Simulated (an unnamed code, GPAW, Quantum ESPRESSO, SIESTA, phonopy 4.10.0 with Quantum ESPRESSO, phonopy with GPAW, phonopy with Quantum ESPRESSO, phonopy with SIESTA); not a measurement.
## SiC (Moissanite): frozen phonons in the unit cell

Wanted: relaxed cell and Γ modes of SiC (Moissanite), from more than one program.

Main program and level: Quantum ESPRESSO 7.5; DFT LDA, plane waves, GBRV ultrasoft pseudopotentials (first level).

**1. Set-up**

It takes space group P6_3mc (No. 186, hexagonal). Conventional cell: a = 3.076 Å, b = 3.076 Å, c = 5.048 Å, α = 90.00°, β = 90.00°, γ = 120.00°. Si has 4 C at 1.87 to 1.94 Å nearest. Nearest to C lie 4 Si at 1.87 to 1.94 Å. Farther neighbours are not listed.

As a file:

```cif
data_structure
_symmetry_space_group_name_H-M 'P 1'
_symmetry_Int_Tables_number 1
_cell_length_a 3.0760
_cell_length_b 3.0760
_cell_length_c 5.0480
_cell_angle_alpha 90.000
_cell_angle_beta 90.000
_cell_angle_gamma 120.000
_cell_volume 41.36
loop_
_atom_site_label
_atom_site_type_symbol
_atom_site_fract_x
_atom_site_fract_y
_atom_site_fract_z
_atom_site_occupancy
Si1 Si 0.33333 0.66667 0.00000 1
Si2 Si 0.66667 0.33333 0.50000 1
C3 C 0.33333 0.66667 0.38500 1
C4 C 0.66667 0.33333 0.88500 1
```

**2. A probe with smearing**

A cheap run with smearing and empty bands tells whether the crystal has a gap, which sets the smearing width and the k meshes later on.

This step: DFT LDA, scalar-relativistic, plane waves, PAW; PAW set soft_1 (unnamed code).

File input.yaml:

```yaml
crystal:
  lattice:
    - [3.076, 0.0, 0.0]
    - [-1.538, 2.663894142, 0.0]
    - [0.0, 0.0, 5.048]
  atoms:
    - { symbol: Si, position: [0.3333333333, 0.6666666667, 0.0] }
    - { symbol: Si, position: [0.6666666667, 0.3333333333, 0.5] }
    - { symbol: C, position: [0.3333333333, 0.6666666667, 0.385] }
    - { symbol: C, position: [0.6666666667, 0.3333333333, 0.885] }
kpoints:
  mp_grid: { grid: [6, 6, 4] }
hamiltonian:
  xc: lda
  pseudopotentials: { kind: paw, paw: { folder: soft_1 }, xc_functional: pbe }
scf:
  occupations: { method: gaussian, width: 0.1 }
output:
  forces: true
  stress: true
  eigenvalues: true
```

Launch:

```bash
$ dft run input.yaml --threads 4 --pin off --max-ram 9216MiB --backend cpu --events-out ev --progress --plain --runs-dir out
```

Numbers of over 12 decimals in the logs are rounded to 6 here.

The program printed:

```text
Engine: dft, x86_64-unknown-linux-gnu
Pseudopotentials: kind: paw
Pseudopotential: Si, paw, valence charge 4, recommended cutoff 420 eV (normal), soft_1/Si.paw
Pseudopotential: C, paw, valence charge 4, recommended cutoff 420 eV (normal), soft_1/C.paw
Functional definition: SPW92
  exchange = slater_x
  correlation = pw_c
Crystal: 4 atoms, lattice volume = 41.364 Å³
Basis set: ecut = 420 eV, 785 PW (Γ)
Bands: 12, of which v1, the nominal top of the filled ones, is band 8 counted from 1 (7 counted from 0)
Symmetry: 12 space group operations
Space group: P63mc (ITA 186), of the structure as read, at distance tolerance 3.5e-5 Å
k-points: 21 of 144 (time reversal used)
Non-local potential: Si, projectors of the file, l = 0: 2, l = 1: 2, l = 2: 1
Non-local potential: C, projectors of the file, l = 0: 2, l = 1: 2, l = 2: 1
PAW form: soft (Blöchl's): semilocal exchange-correlation on the pseudo side does not see the compensation charge
[...]
E_smearing   = -0.000000  (= −TS)
  E_closure    = -0.000000  (closes the sum)
  Σ components = -1704.345704   (vs F -1704.345704, Δ=0.00e0)
--- Forces (eV/Å), atoms counted from 1 ---
  atom   1  Si    -0.00000000    -0.00000000     0.72557417
  atom   2  Si     0.00000000     0.00000000     0.72557417
  atom   3  C      0.00000000    -0.00000000    -0.72556166
  atom   4  C     -0.00000000     0.00000000    -0.72556166
  max |Σ_I F_I| component: 2.50e-5 eV/Å
--- Stress (GPa, compression-positive) ---
       -2.514743      -0.000000       0.000000
        0.000000      -2.514743       0.000000
        0.000000       0.000000      -6.900788
  P = ⅓ Tr σ = -3.9768 GPa (-39.768 kbar)
--- Band table (eV; the first three rows and the last of 21) ---
  k-point 0: bands = [... 4 lower, 7.9931, 9.2737, 9.2737, 9.5468, 14.1221, 15.5609, 15.9470, 15.9470]
  k-point 1: bands = [... 4 lower, 8.1573, 8.1573, 9.0594, 9.0594, 14.3969, 16.0698, 16.0698, 16.3039]
  k-point 2: bands = [... 4 lower, 8.5832, 8.5832, 8.5832, 8.5832, 15.1870, 15.1870, 16.6185, 16.6185]
  k-point 20: bands = [... 4 lower, 3.6579, 3.6579, 7.7922, 7.7922, 14.3057, 14.3057, 15.4005, 15.4005]
[key lines of the parts left out:]
SCF converged after 7 iterations
Free energy (F): -1704.345704 eV
Fermi energy:    10.650106 eV
```

Wall time 1.6 s (4 threads of Intel Xeon at 2.50GHz (Skylake/Cascade Lake), shared host); peak memory 0.3 GiB.

Numbers from this step:

| Quantity | Value |
| --- | --- |
| pressure | -3.977 GPa |
| gap on the k-mesh | 2.210 eV |
| volume per atom | 10.34 Å³ |

A gap of 2.2 eV opens on this mesh, so the crystal is taken as an insulator; the start stands at -4.0 GPa.

**3. The level's own cell, Quantum ESPRESSO LDA**

A level has its own equilibrium cell, which is sought here; levels that aren't relaxed below take the first one's cell. Plane waves with GBRV ultrasoft potentials: the basis doesn't move with the atoms and converges with the cutoff.

This step: DFT LDA, plane waves, GBRV ultrasoft pseudopotentials (Quantum ESPRESSO 7.5).

File relax.py:

```python
import os
import numpy as np
from ase.io import read, write
from ase.calculators.espresso import Espresso, EspressoProfile
from ase.constraints import FixSymmetry
from ase.optimize import BFGS
from ase.filters import FrechetCellFilter

def calculator(label):
    return Espresso(profile=EspressoProfile(command='mpirun -n 4 pw.x -nk 4', pseudo_dir=os.path.abspath('pseudo')), directory=label,
                    pseudopotentials={'Si': 'Si.upf', 'C': 'C.upf'}, kpts=(9, 9, 6),
                    input_data=dict(ecutwfc=61.0, ecutrho=366.0, occupations='smearing', smearing='gaussian', degauss=0.002, conv_thr=1e-10,
                                    mixing_beta=0.7, electron_maxstep=200, tprnfor=True, tstress=True))

atoms = read('POSCAR')
atoms.set_constraint(FixSymmetry(atoms, symprec=1e-3))
atoms.calc = calculator('relax')
opt = BFGS(FrechetCellFilter(atoms), trajectory='relax.traj')
if not opt.run(fmax=0.002, steps=80):
    raise RuntimeError('relaxation not converged')
print('cell', atoms.cell.cellpar().round(4), 'volume per atom', round(atoms.get_volume() / len(atoms), 4))
```

File POSCAR:

```
Si C 
 1.0000000000000000
     3.0760000000000001    0.0000000000000000    0.0000000000000000
    -1.5380000000000000    2.6638941420000002    0.0000000000000000
     0.0000000000000000    0.0000000000000000    5.0480000000000000
 Si  C  
   2   2
Direct
  0.3333333332999999  0.6666666667000000  0.0000000000000000
  0.6666666667000000  0.3333333333000000  0.5000000000000000
  0.3333333332999999  0.6666666667000000  0.3850000000000000
  0.6666666667000000  0.3333333333000000  0.8850000000000000
```

Launch:

```bash
$ python relax.py
```

The program printed:

```text
[banners, grids, parts of the stress and lines that vanish by symmetry left out]
[clock times left out]
Step          Energy          fmax
BFGS:    0     -576.844095        0.733596
BFGS:    1     -576.871536        0.414591
BFGS:    2     -576.885952        0.188753
BFGS:    3     -576.887258        0.157406
[...]
BFGS:    8     -576.889795        0.004488
BFGS:    9     -576.889796        0.001930
cell [  3.0562   3.0562   5.0154  90.      90.     120.    ] volume per atom 10.1421
```

Hardware: 4 MPI ranks.

Relaxation path:

```csv
step,energy less that of the first step (eV),largest force (eV/Å),volume (Å³)
1,0.0000,0.7336,41.36
2,-0.0274,0.4152,41.25
3,-0.0419,0.1071,40.99
4,-0.0432,0.0470,40.94
5,-0.0455,0.0355,40.67
6,-0.0457,0.0175,40.58
7,-0.0457,0.0025,40.56
8,-0.0457,0.0003,40.57
9,-0.0457,0.0022,40.57
10,-0.0457,0.0019,40.57
```

```csv
"conventional cell, symmetrised",before,after,change
a (Å),3.076,3.056,-0.6 %
b (Å),3.076,3.056,-0.6 %
c (Å),5.048,5.015,-0.6 %
volume (Å³/atom),10.34,10.14,-1.9 %
```

The atoms that moved most (Å, as changes of fractional coordinates times the final cell):

```csv
atom,dx,dy,dz,length
Si2,0.000,0.000,0.023,0.023
C3,0.000,0.000,-0.023,0.023
C4,0.000,0.000,-0.023,0.023
Si1,0.000,0.000,0.023,0.023
```

The relaxed structure:

```cif
data_structure
_symmetry_space_group_name_H-M 'P 1'
_symmetry_Int_Tables_number 1
_cell_length_a 3.0562
_cell_length_b 3.0562
_cell_length_c 5.0154
_cell_angle_alpha 90.000
_cell_angle_beta 90.000
_cell_angle_gamma 120.000
_cell_volume 40.57
loop_
_atom_site_label
_atom_site_type_symbol
_atom_site_fract_x
_atom_site_fract_y
_atom_site_fract_z
_atom_site_occupancy
Si1 Si 0.33333 0.66667 0.00460 1
Si2 Si 0.66667 0.33333 0.50460 1
C3 C 0.33333 0.66667 0.38040 1
C4 C 0.66667 0.33333 0.88040 1
```

Worked out from the results:

```
volume per atom : 10.14 Å³
```

The cutoff is raised for this step, since the stress converges more slowly than the forces and a low one would shrink the cell.

**4. Displaced cells, Quantum ESPRESSO LDA (own cell)**

At the zone centre all cells move alike, so single atoms of the unit cell are moved, by 0.02 Å along the few directions that symmetry leaves unlike.

File forces.py:

```python
import os
import numpy as np
from ase.io import read, write
from ase.calculators.espresso import Espresso, EspressoProfile
from glob import glob

def calculator(label):
    return Espresso(profile=EspressoProfile(command='mpirun -n 4 pw.x -nk 4', pseudo_dir=os.path.abspath('pseudo')), directory=label,
                    pseudopotentials={'Si': 'Si.upf', 'C': 'C.upf'}, kpts=(9, 9, 6),
                    input_data=dict(ecutwfc=45.0, ecutrho=270.0, occupations='smearing', smearing='gaussian', degauss=0.002, conv_thr=1e-10,
                                    mixing_beta=0.7, electron_maxstep=200, tprnfor=True, tstress=False))

forces = []
for name in sorted(glob('POSCAR-*')):
    atoms = read(name, format='vasp')
    atoms.calc = calculator(name.replace('POSCAR', 'disp'))
    forces.append(atoms.get_forces())
    print(name, 'energy', round(atoms.get_potential_energy(), 6), 'eV  largest force', round(float(abs(forces[-1]).max()), 5), 'eV/A', flush=True)
np.save('forces.npy', np.array(forces))
```

File POSCAR:

```
Si C 
 1.0000000000000000
     3.0561581773770361    0.0000000000000000    0.0000000000000000
    -1.5280790886885181    2.6467106195920618    0.0000000000000000
     0.0000000000000000    0.0000000000000000    5.0153930999999998
 Si  C  
   2   2
Direct
  0.3333333333333333  0.6666666666666666  0.0046034000000001
  0.6666666666666666  0.3333333333333333  0.5046034000000000
  0.3333333333333333  0.6666666666666666  0.3803966000000000
  0.6666666666666666  0.3333333333333333  0.8803966000000000
```

File displace.py:

```python
import phonopy
from phonopy.interface.calculator import read_crystal_structure, write_supercells_with_displacements

cell, info = read_crystal_structure('POSCAR', interface_mode='vasp')
ph = phonopy.Phonopy(cell, supercell_matrix=[1, 1, 1], primitive_matrix='P')
ph.generate_displacements(distance=0.02)
write_supercells_with_displacements('vasp', ph.supercell, ph.supercells_with_displacements)
ph.save('phonopy_disp.yaml')
print(len(ph.supercells_with_displacements), 'displaced supercells of', len(ph.supercell), 'atoms')
```

Launch:

```bash
$ python displace.py
$ python forces.py
```

The program printed:

```text
POSCAR-001 energy -576.880478 eV  largest force 0.48728 eV/A
POSCAR-002 energy -576.88063 eV  largest force 0.4617 eV/A
POSCAR-003 energy -576.881064 eV  largest force 0.41359 eV/A
POSCAR-004 energy -576.88096 eV  largest force 0.43569 eV/A
```

The largest force components lie between 0.41 and 0.49 eV/Å. The forces are taken at 45 Ry, well under the cutoff of the relaxation, so they carry a larger basis error.

**5. From forces to phonons, Quantum ESPRESSO LDA (own cell)**

Forces over shifts give the constants, symmetry fills in the rest, and the drift of the forces is removed so that the acoustic modes vanish at Γ.

File phonons.py:

```python
import numpy as np
import phonopy

ph = phonopy.load('phonopy_disp.yaml', produce_fc=False, is_nac=False)
f = np.load('forces.npy')
ph.forces = f - f.mean(axis=1, keepdims=True)
ph.produce_force_constants()
ph.symmetrize_force_constants()
ph.run_qpoints([[0, 0, 0]])
print('THz', np.round(ph.qpoints.frequencies[0], 3))
ph.set_irreps([0, 0, 0], degeneracy_tolerance=0.05)
ph.show_irreps()
```

Launch:

```bash
$ python phonons.py
```

The program printed:

```text
THz [-0.     0.     0.     7.727  7.727 17.971 23.03  23.03  23.149 24.031
 24.031 25.23 ]

-------------------------------
  Irreducible representations
-------------------------------
q-point: [0. 0. 0.]
Point group: 6mm
Point group at q-point: 6mm

Original rotation matrices:

     1         2         3         4         5         6
 --------  --------  --------  --------  --------  --------
  1  0  0   1 -1  0   0 -1  0  -1  0  0  -1  1  0   0  1  0
  0  1  0   1  0  0   1 -1  0   0 -1  0  -1  0  0  -1  1  0
  0  0  1   0  0  1   0  0  1   0  0  1   0  0  1   0  0  1

     7         8         9        10        11        12
 --------  --------  --------  --------  --------  --------
  0  1  0   1  0  0   1 -1  0   0 -1  0  -1  0  0  -1  1  0
  1  0  0   1 -1  0   0 -1  0  -1  0  0  -1  1  0   0  1  0
  0  0  1   0  0  1   0  0  1   0  0  1   0  0  1   0  0  1

Transformation matrix:

 1.000  0.000  0.000
 0.000  1.000  0.000
 0.000  0.000  1.000

Rotation matrices after transformation matrix:

     E        C6        C3        C2        C3        C6
 --------  --------  --------  --------  --------  --------
  1  0  0   1 -1  0   0 -1  0  -1  0  0  -1  1  0   0  1  0
  0  1  0   1  0  0   1 -1  0   0 -1  0  -1  0  0  -1  1  0
  0  0  1   0  0  1   0  0  1   0  0  1   0  0  1   0  0  1

    sgd       sgv       sgd       sgv       sgd       sgv
 --------  --------  --------  --------  --------  --------
  0  1  0   1  0  0   1 -1  0   0 -1  0  -1  0  0  -1  1  0
  1  0  0   1 -1  0   0 -1  0  -1  0  0  -1  1  0   0  1  0
  0  0  1   0  0  1   0  0  1   0  0  1   0  0  1   0  0  1

Character table:

  1 (  -0.000): Not found. Try adjusting tolerance value in IRREPS.
    ( 3,   0.0) ( 2,   0.0) ( 0,   0.0) ( 1, 180.0) ( 0,   0.0) ( 2,   0.0)
    ( 1,   0.0) ( 1,   0.0) ( 1,   0.0) ( 1,   0.0) ( 1,   0.0) ( 1,   0.0)

  4 (   7.727): E2
    ( 2,   0.0) ( 1, 180.0) ( 1, 180.0) ( 2,   0.0) ( 1, 180.0) ( 1, 180.0)
    ( 0,   0.0) ( 0,   0.0) ( 0,   0.0) ( 0,   0.0) ( 0,   0.0) ( 0,   0.0)

  6 (  17.971): B1
    ( 1,   0.0) ( 1, 180.0) ( 1,   0.0) ( 1, 180.0) ( 1,   0.0) ( 1, 180.0)
    ( 1, 180.0) ( 1,   0.0) ( 1, 180.0) ( 1,   0.0) ( 1, 180.0) ( 1,   0.0)

  7 (  23.030): E2
    ( 2,   0.0) ( 1, 180.0) ( 1, 180.0) ( 2,   0.0) ( 1, 180.0) ( 1, 180.0)
    ( 0,   0.0) ( 0,   0.0) ( 0,   0.0) ( 0,   0.0) ( 0,   0.0) ( 0,   0.0)

  9 (  23.149): A1
    ( 1,   0.0) ( 1,   0.0) ( 1,   0.0) ( 1,   0.0) ( 1,   0.0) ( 1,   0.0)
    ( 1,   0.0) ( 1,   0.0) ( 1,   0.0) ( 1,   0.0) ( 1,   0.0) ( 1,   0.0)

 10 (  24.031): E1
    ( 2,   0.0) ( 1,   0.0) ( 1, 180.0) ( 2, 180.0) ( 1, 180.0) ( 1,   0.0)
    ( 0,   0.0) ( 0,   0.0) ( 0,   0.0) ( 0,   0.0) ( 0,   0.0) ( 0,   0.0)

 12 (  25.230): B1
    ( 1,   0.0) ( 1, 180.0) ( 1,   0.0) ( 1, 180.0) ( 1,   0.0) ( 1, 180.0)
    ( 1, 180.0) ( 1,   0.0) ( 1, 180.0) ( 1,   0.0) ( 1, 180.0) ( 1,   0.0)
```

Numbers from this step:

```yaml
highest_optical_zone_centre_mode_no_lo_to_term: 841.6 cm⁻¹
lowest_optical_zone_centre_mode: 257.8 cm⁻¹
```

No LO-TO term; unit eigenvectors of the mass-weighted matrix. The modes at Γ (shares of kinetic energy by element, %):

```csv
mode,frequency (cm⁻¹),Si %,C %
1,0.0,70,30
2,0.0,70,30
3,0.0,70,30
4,257.8,74,26
5,257.8,74,26
6,599.4,100,0
7,768.2,26,74
8,768.2,26,74
9,772.2,30,70
10,801.6,30,70
11,801.6,30,70
12,841.6,0,100
```

Displacements in mode 5 (257.8 cm⁻¹), the largest set to 1:
```
Si1  1.00 -0.19  0.00
Si2 -1.00  0.19  0.00
C3  -0.92  0.18  0.00
C4   0.92 -0.18  0.00
```

Displacements in mode 10 (801.6 cm⁻¹), the largest set to 1:
```
Si1 -0.43  0.02  0.00
Si2 -0.43  0.02  0.00
C3   1.00 -0.05  0.00
C4   1.00 -0.05  0.00
```

The lowest optical mode at Γ lies at 258 cm⁻¹.

**6. The level's own cell, GPAW LDA**

A level has its own equilibrium cell, which is sought here; levels that aren't relaxed below take the first one's cell. Plane waves don't move with the atoms and converge with the cutoff; the PAW setups add fixed atomic parts.

This step: DFT LDA, scalar-relativistic, plane waves, GPAW PAW setups (GPAW 26.7.0).

File relax.py:

```python
import os
import numpy as np
from ase.io import read, write
from gpaw import GPAW, PW, FermiDirac
from ase.constraints import FixSymmetry
from ase.optimize import BFGS
from ase.filters import FrechetCellFilter

def calculator(label):
    return GPAW(mode=PW(850), xc='LDA', kpts={'size': (9, 9, 6), 'gamma': True}, occupations=FermiDirac(0.01),
                convergence={'forces': 1e-4, 'density': 1e-7}, maxiter=200, txt=label + '.txt')

atoms = read('POSCAR')
atoms.set_constraint(FixSymmetry(atoms, symprec=1e-3))
atoms.calc = calculator('relax')
opt = BFGS(FrechetCellFilter(atoms), trajectory='relax.traj')
if not opt.run(fmax=0.002, steps=80):
    raise RuntimeError('relaxation not converged')
print('cell', atoms.cell.cellpar().round(4), 'volume per atom', round(atoms.get_volume() / len(atoms), 4))
```

POSCAR is that of step 4.

Launch:

```bash
$ mpirun -n 4 gpaw python relax.py
```

The program printed:

```text
[clock times left out]
Step          Energy          fmax
BFGS:    0      -33.199347        0.083699
BFGS:    1      -33.199660        0.070931
BFGS:    2      -33.200649        0.002695
BFGS:    3      -33.200649        0.001581
cell [  3.0617   3.0617   5.025   90.      90.     120.    ] volume per atom 10.1985
cell [  3.0617   3.0617   5.025   90.      90.     120.    ] volume per atom 10.1985
cell [  3.0617   3.0617   5.025   90.      90.     120.    ] volume per atom 10.1985
cell [  3.0617   3.0617   5.025   90.      90.     120.    ] volume per atom 10.1985
```

The steps of the relaxation:

```csv
step,energy less that of the first step (eV),largest force (eV/Å),volume (Å³)
1,0.0000,0.0023,40.57
2,-0.0003,0.0010,40.60
3,-0.0013,0.0025,40.79
4,-0.0013,0.0011,40.79
```

```csv
"conventional cell, symmetrised",before,after,change
a (Å),3.056,3.062,+0.2 %
b (Å),3.056,3.062,+0.2 %
c (Å),5.015,5.025,+0.2 %
volume (Å³/atom),10.14,10.20,+0.6 %
```

The relaxed structure:

```cif
data_structure
_symmetry_space_group_name_H-M 'P 1'
_symmetry_Int_Tables_number 1
_cell_length_a 3.0617
_cell_length_b 3.0617
_cell_length_c 5.0250
_cell_angle_alpha 90.000
_cell_angle_beta 90.000
_cell_angle_gamma 120.000
_cell_volume 40.79
loop_
_atom_site_label
_atom_site_type_symbol
_atom_site_fract_x
_atom_site_fract_y
_atom_site_fract_z
_atom_site_occupancy
Si1 Si 0.33333 0.66667 0.00462 1
Si2 Si 0.66667 0.33333 0.50462 1
C3 C 0.33333 0.66667 0.38038 1
C4 C 0.66667 0.33333 0.88038 1
```

Numbers from this step:

```yaml
volume_per_atom: 10.20 Å³
```

Its volume is 0.6 % above that of the first level. The cutoff is raised for this step, since the stress converges more slowly than the forces and a low one would shrink the cell.

**7. Displaced cells, GPAW LDA (own cell)**

File forces.py:

```python
import os
import numpy as np
from ase.io import read, write
from gpaw import GPAW, PW, FermiDirac
from glob import glob
from ase.parallel import parprint, world

def calculator(label):
    return GPAW(mode=PW(650), xc='LDA', kpts={'size': (9, 9, 6), 'gamma': True}, occupations=FermiDirac(0.01),
                convergence={'forces': 1e-4, 'density': 1e-7}, maxiter=200, txt=label + '.txt')

forces = []
for name in sorted(glob('POSCAR-*')):
    atoms = read(name, format='vasp')
    atoms.calc = calculator(name.replace('POSCAR', 'disp'))
    forces.append(atoms.get_forces())
    parprint(name, 'energy', round(atoms.get_potential_energy(), 6), 'eV  largest force', round(float(abs(forces[-1]).max()), 5), 'eV/A', flush=True)
if world.rank == 0:
    np.save('forces.npy', np.array(forces))
```

File POSCAR:

```
Si C 
 1.0000000000000000
     3.0617338286218718    0.0000000000000000    0.0000000000000000
    -1.5308669143109359    2.6515392752127318    0.0000000000000000
     0.0000000000000000    0.0000000000000000    5.0249513999999991
 Si  C  
   2   2
Direct
  0.3333333333333334  0.6666666666666667  0.0046202000000000
  0.6666666666666666  0.3333333333333334  0.5046202000000000
  0.3333333333333334  0.6666666666666667  0.3803798000000000
  0.6666666666666666  0.3333333333333334  0.8803798000000002
```

displace.py is that of step 4.

Launch:

```bash
$ python displace.py
$ mpirun -n 4 gpaw python forces.py
```

The program printed:

```text
POSCAR-001 energy -33.173641 eV  largest force 0.48748 eV/A
POSCAR-002 energy -33.17375 eV  largest force 0.46378 eV/A
POSCAR-003 energy -33.174206 eV  largest force 0.4144 eV/A
POSCAR-004 energy -33.174123 eV  largest force 0.43454 eV/A
```

Worked out from the results:

| Property | Result |
| --- | --- |
| net force left over, by displaced cell | 5.00e-5, 5.00e-5, 2.00e-5, 7.00e-5 eV/Å |

The largest force components lie between 0.41 and 0.49 eV/Å. The forces are taken at 650 eV, well under the cutoff of the relaxation, so they carry a larger basis error.

(Continued in part 2 of 2.)

[Host names and launcher messages were left out of these logs when they were recorded.]

[Logs are printed without paths, hosts, clocks, repeated set-up lines and the standing remarks that a program may print on its own settings, such as how far it seeks lower states.]

[Hosts, paths, dates, database ids (printed as entryN), source tags and the programs' standing remarks are cut or masked in the printed files.]
